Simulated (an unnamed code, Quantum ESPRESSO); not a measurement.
**CsBH4 (F-43m): what goes wrong in a phonon run**

Aim: a sound run on CsBH4 (F-43m), then inputs with one fault each.

Program: Quantum ESPRESSO 7.5. Level of theory: DFT LDA, scalar-relativistic, plane waves, PseudoDojo stringent norm-conserving pseudopotentials. Results are calculated unless marked as measured.

Most raw output is cut from this account.

### Step 1. The structure

Symmetry: F-43m, No. 216, cubic system. Conventional cell: a = 7.034 Å, b = 7.034 Å, c = 7.034 Å, α = 90.00°, β = 90.00°, γ = 90.00°. Nearest to Cs lie 12 H at 2.98 Å and 6 B at 3.52 Å. Nearest to B lie 4 H at 1.23 Å and 6 Cs at 3.52 Å. Nearest to H lie 1 B at 1.23 Å and 6 H at 2.01 to 2.96 Å and 3 Cs at 2.98 Å. Farther neighbours are not listed.

### Step 2. Ground state

The response is built on this ground state, so it is converged far tighter than an energy would need. With a gap, occupations are fixed, which also allows the response to an electric field.

Input file scf.in:

```
 &control
    calculation='scf',
    prefix='x',
    outdir='./tmp',
    pseudo_dir='./pseudo',
    tprnfor=.true.,
    tstress=.true.,
 /
 &system
    ibrav=2,
    celldm(1)=13.29292426,
    nat=6,
    ntyp=3,
    ecutwfc=68.0,
    occupations='fixed',
    nbnd=10,
 /
 &electrons
    conv_thr=1.0d-12,
    mixing_beta=0.7,
    electron_maxstep=100,
 /
ATOMIC_SPECIES
 Cs    132.9055  Cs.upf
 B      10.8100  B.upf
 H       1.0080  H.upf
ATOMIC_POSITIONS crystal
 Cs     0.000000000   0.000000000   0.000000000
 B      0.500000000   0.500000000   0.500000000
 H      0.601060446   0.601060446   0.196818663
 H      0.196818663   0.601060446   0.601060446
 H      0.601060446   0.196818663   0.601060446
 H      0.601060446   0.601060446   0.601060446
K_POINTS automatic
 6 6 6 0 0 0
```

Started as:

```bash
$ OMP_NUM_THREADS=1 mpirun -n 4 pw.x -nk 4 -in scf.in > scf.out
```

It took 6.9 s on 4 MPI ranks of Arm Neoverse V2, shared host; 27 s of CPU time.

This step gave:

- volume per atom: 14.50 Å³
- pressure: -0.04600 GPa
- gap on the k-mesh: 5.079 eV

The cell stands at -0.046 GPa, close enough for phonons.

### Step 3. Zone-centre response

At q = 0 one unit cell holds all displacements; symmetry groups them into irreducible representations that are solved one by one. The response to a field gives ε∞ and the Born charges, which polar modes need.

Input file ph.in:

```
phonons
 &inputph
    prefix='x',
    outdir='./tmp',
    fildyn='g.dyn',
    tr2_ph=1.0d-18,
    epsil=.true.,
 /
0.000000000 0.000000000 0.000000000
```

Started as:

```bash
$ OMP_NUM_THREADS=1 mpirun -n 4 ph.x -nk 4 -in ph.in > ph.out
```

Wall time 3.2 min (4 MPI ranks).

This step gave:

| Item | Value |
| --- | --- |
| miss of the charge sum rule | 4.50e-4 e |
| largest acoustic frequency at the zone centre before the sum rule | 1.55 cm⁻¹ |
| highest optical zone-centre mode (no LO-TO term) | 2339 cm⁻¹ |
| lowest optical zone-centre mode | 179.3 cm⁻¹ |
| mean high-frequency dielectric constant | 2.600 |
| largest Born charge in size (third of the trace) | 1.256 e |

Optical modes; normalised displacements of the dynamical-matrix file. Modes at Γ, with each element's share of the kinetic energy:

| mode | frequency (cm⁻¹) | symmetry | Cs % | B % | H % |
| --- | --- | --- | --- | --- | --- |
| 1 | 179.3 | T2 | 10 | 67 | 23 |
| 2 | 179.3 | T2 | 10 | 67 | 23 |
| 3 | 179.3 | T2 | 10 | 67 | 23 |
| 4 | 353.6 | T1 | 0 | 0 | 100 |
| 5 | 353.6 | T1 | 0 | 0 | 100 |
| 6 | 353.6 | T1 | 0 | 0 | 100 |
| 7 | 1048.6 | T2 | 0 | 15 | 85 |
| 8 | 1048.6 | T2 | 0 | 15 | 85 |
| 9 | 1048.6 | T2 | 0 | 15 | 85 |
| 10 | 1168.6 | E | 0 | 0 | 100 |
| 11 | 1168.6 | E | 0 | 0 | 100 |
| 12 | 2274.6 | A1 | 0 | 0 | 100 |
| 13 | 2338.8 | T2 | 0 | 10 | 90 |
| 14 | 2338.8 | T2 | 0 | 10 | 90 |
| 15 | 2338.8 | T2 | 0 | 10 | 90 |

Displacements in mode 3 (179.3 cm⁻¹), the largest set to 1:
```
Cs1 -0.03  0.01 -0.11
B2   0.24 -0.07  1.00
H3   0.26 -0.10  0.96
H4   0.21 -0.09  0.94
H5   0.25 -0.04  0.95
H6   0.21 -0.05  0.94
```

Displacements in mode 8 (1048.6 cm⁻¹), the largest set to 1:
```
Cs1  0.00  0.00  0.00
B2  -0.21 -0.17  0.05
H3   1.00  0.78 -0.21
H4   0.21  0.03  0.53
H5   0.39  0.21 -0.82
H6   0.82  0.96 -0.08
```

Born charge (rows field, columns displacement), before the sum rule (e), principal values of the symmetric part by kind of site:

| atom | atoms with these values | low | middle | high | mean |
| --- | --- | --- | --- | --- | --- |
| Cs1 | 1 | 1.26 | 1.26 | 1.26 | 1.26 |
| B2 | 1 | 0.11 | 0.11 | 0.11 | 0.11 |
| H3 | 4 | -0.62 | -0.20 | -0.20 | -0.34 |

In full for Cs1:

```
1.26 0.00 0.00
0.00 1.26 0.00
0.00 0.00 1.26
```

High-frequency dielectric tensor:

```
2.60 0.00 0.00
0.00 2.60 0.00
0.00 0.00 2.60
```

The acoustic modes at Γ come out as far as 1.6 cm⁻¹ from zero, where they should vanish, a small numerical error; the Born charges miss their sum rule by 4.5e-4 e, which is good.

### Step 4. Ground state: a wide smearing on an insulator

A fault is put into the input on purpose.

scf.in, as its differences from that of step 2:

```diff
@@ -14,9 +14,10 @@
     ecutwfc=68.0,
-    occupations='fixed',
-    nbnd=10,
+    occupations='smearing',
+    smearing='gaussian',
+    degauss=0.1,
  /
  &electrons
-    conv_thr=1.0d-12,
+    conv_thr=1.0d-10,
     mixing_beta=0.7,
-    electron_maxstep=100,
+    electron_maxstep=60,
  /
```

Started as:

```bash
$ OMP_NUM_THREADS=1 mpirun -n 4 pw.x -nk 4 -in scf.in > scf.out
```

Elapsed: 6.8 s, on 4 MPI ranks; 27 s of CPU time.

The run ended normally, but on settings that are not sound.

The fault: a wide smearing on an insulator; the pressure is -0.04400 GPa against -0.04600 GPa in the sound run.

A width near the gap moves electrons across it and turns the insulator into a poor metal; fixed occupations are right.

### Step 5. Zone-centre response: a wide smearing on an insulator

The response is run on the faulty ground state of the step before.

It starts from a fresh copy of the ground state of step 4.

Input file ph.in:

```
phonons
 &inputph
    prefix='x',
    outdir='./tmp',
    fildyn='b.dyn',
    tr2_ph=1.0d-18,
    alpha_mix(1)=0.4,
    nmix_ph=8,
    niter_ph=50,
 /
0.000000000 0.000000000 0.000000000
```

Started as:

```bash
$ OMP_NUM_THREADS=1 mpirun -n 4 ph.x -nk 4 -in ph.in > ph.out
```

Run time: 3.2 min. Hardware: 4 MPI ranks; 13 min of CPU time.

The program raised no error, yet the settings are not those of a careful run.

The fault: a wide smearing on an insulator; here no optical mode moves by more than 4.5 cm⁻¹.

### Step 6. Ground state: a wrong count of atoms

scf.in, as its differences from that of step 4:

```diff
@@ -11,8 +11,7 @@
     celldm(1)=13.29292426,
-    nat=6,
+    nat=7,
     ntyp=3,
     ecutwfc=68.0,
-    occupations='smearing',
-    smearing='gaussian',
-    degauss=0.1,
+    occupations='fixed',
+    nbnd=10,
  /
```

Started as:

```bash
$ OMP_NUM_THREADS=1 mpirun -n 4 pw.x -nk 4 -in scf.in > scf.out
```

Wall time 0.51 s (4 MPI ranks).

The program refused the input: “Error in routine read_cards (7): wrong number of columns in ATOMIC_POSITIONS”.

The fault: a wrong count of atoms.

The count has to match the list of positions.

### Step 7. Results

| Property | Result |
| --- | --- |
| A wide smearing on an insulator (pw.x) | ran to the end; the pressure is -0.04400 GPa against -0.04600 GPa in the sound run |
| A wide smearing on an insulator (ph.x) | ran to the end; here no optical mode moves by more than 4.5 cm⁻¹ |
| A wrong count of atoms (pw.x) | refused: Error in routine read_cards (7): wrong number of columns in ATOMIC_POSITIONS |

In words: An error message ends the chain for a wrong count of atoms. For this crystal a wide smearing on an insulator did no harm to the frequencies.

[Host names and launcher messages were left out of these logs when they were recorded.]

[Logs are printed without paths, hosts, clocks, repeated set-up lines and the standing remarks that a program may print on its own settings, such as how far it seeks lower states.]

[Hosts, paths, dates, database ids (printed as entryN), source tags and the programs' standing remarks are cut or masked in the printed files.]
